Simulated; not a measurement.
# Calculated records

```xyz
10
Lattice="2.232 1.289 4.582 -2.232 1.289 4.582 0.000 -2.577 4.582" Properties=species:S:1:pos:R:3 pbc="T T T" subject="From HSE06 to G0W0: AlBO3 (R-3c)" method="G0W0 on HSE06, plane waves, PAW (and 1 further level or step)" program="unnamed code" settings_of_one_run="cutoff 420 eV, 4×4×4 k-mesh, default PAW, empty bands 329, screening cutoff 150 eV, screening contour deformation, QP bands (v3, c3)" cost="2 runs, 66 s in all on 1 × NVIDIA H100 80GB HBM3 (shared by 3 runs) with 3 threads of AMD EPYC 7R13 (Zen 3), shared host (the runs of this entry)" notes="In doubt: masses and optical values from hybrid runs of this build are listed as unsure (in some of the runs), which bears on the screening that GW takes from such a start. The cell and positions come from the Crystallography Open Database and are kept as given unless a step says otherwise." hse06_gap_over_mesh_and_listed_points="7.930 eV, from k = Γ to k = (0.250, 0.250, 0.250)" g0w0_hse06_gap_over_12_of_13_irreducible_mesh_points="9.375 eV, from k = Γ to k = (0.250, 0.250, 0.250)" gw_settings="4×4×4 mesh, 329 empty bands, screening to 150 eV" known_limits="finite bands, screening cutoff and k mesh; no spin-orbit coupling in G0W0"
Al    0.000    0.000    0.000
Al    0.000    0.000    6.873
B     0.000    0.000    3.436
B     0.000    0.000   10.309
O     0.852    1.289    8.018
O    -1.542    0.094    8.018
O     0.690   -1.383    8.018
O    -0.852   -1.289    5.727
O     1.542   -0.094    5.727
O    -0.690    1.383    5.727
```

```xyz
10
Lattice="2.232 1.289 4.582 -2.232 1.289 4.582 0.000 -2.577 4.582" Properties=species:S:1:pos:R:3 pbc="T T T" subject="Quasiparticle gap of AlBO3 (R-3c)" method="DFT, PBE, plane waves, PAW (and 1 further level or step)" program="unnamed code" settings_of_one_run="cutoff 420 eV, 6×6×6 k-mesh, smearing width 0.02 eV, default PAW" cost="2 runs, 20 s in all on 1 × NVIDIA H100 80GB HBM3 (shared by 3 runs) with 3 threads of AMD EPYC 7R13 (Zen 3), shared host (the runs of this entry)" notes="The cell and positions come from the Crystallography Open Database and are kept as given unless a step says otherwise. From 140 bands and 75 eV to 353 bands and 150 eV the gap moves by 8.560 − 8.447 = +0.113 eV; bands and screening cutoff rise together, so their parts are not told apart. Two runs can’t test a law of convergence, so the limit is not known." pbe_gap_over_mesh_and_path="5.941 eV, from k = Γ to k = (0.250, 0.250, 0.250)" g0w0_pbe_gap_over_12_of_13_irreducible_mesh_points="8.560 eV, from k = Γ to k = (0.250, 0.250, 0.250)" gw_settings="4×4×4 mesh, 329 empty bands, screening to 150 eV" known_limits="finite bands, screening cutoff and k mesh; no spin-orbit coupling in G0W0"
Al    0.000    0.000    0.000
Al    0.000    0.000    6.873
B     0.000    0.000    3.436
B     0.000    0.000   10.309
O     0.852    1.289    8.018
O    -1.542    0.094    8.018
O     0.690   -1.383    8.018
O    -0.852   -1.289    5.727
O     1.542   -0.094    5.727
O    -0.690    1.383    5.727
```

[Paths, hosts, dates, memory and timing lines, banners, echoed tables and standing remarks are left out of the program output.]

[Logs are printed without paths, hosts, clocks, repeated set-up lines and the standing remarks that a program may print on its own settings, such as how far it seeks lower states.]

[Runs of the session that timed out or met a known fault of the program may be left out.]

[Cells called generated may have been cut or substituted from an entry of the Crystallography Open Database or the Materials Project.]

[Hosts, paths, dates, database ids (printed as entryN), source tags and the programs' standing remarks are cut or masked in the printed files.]
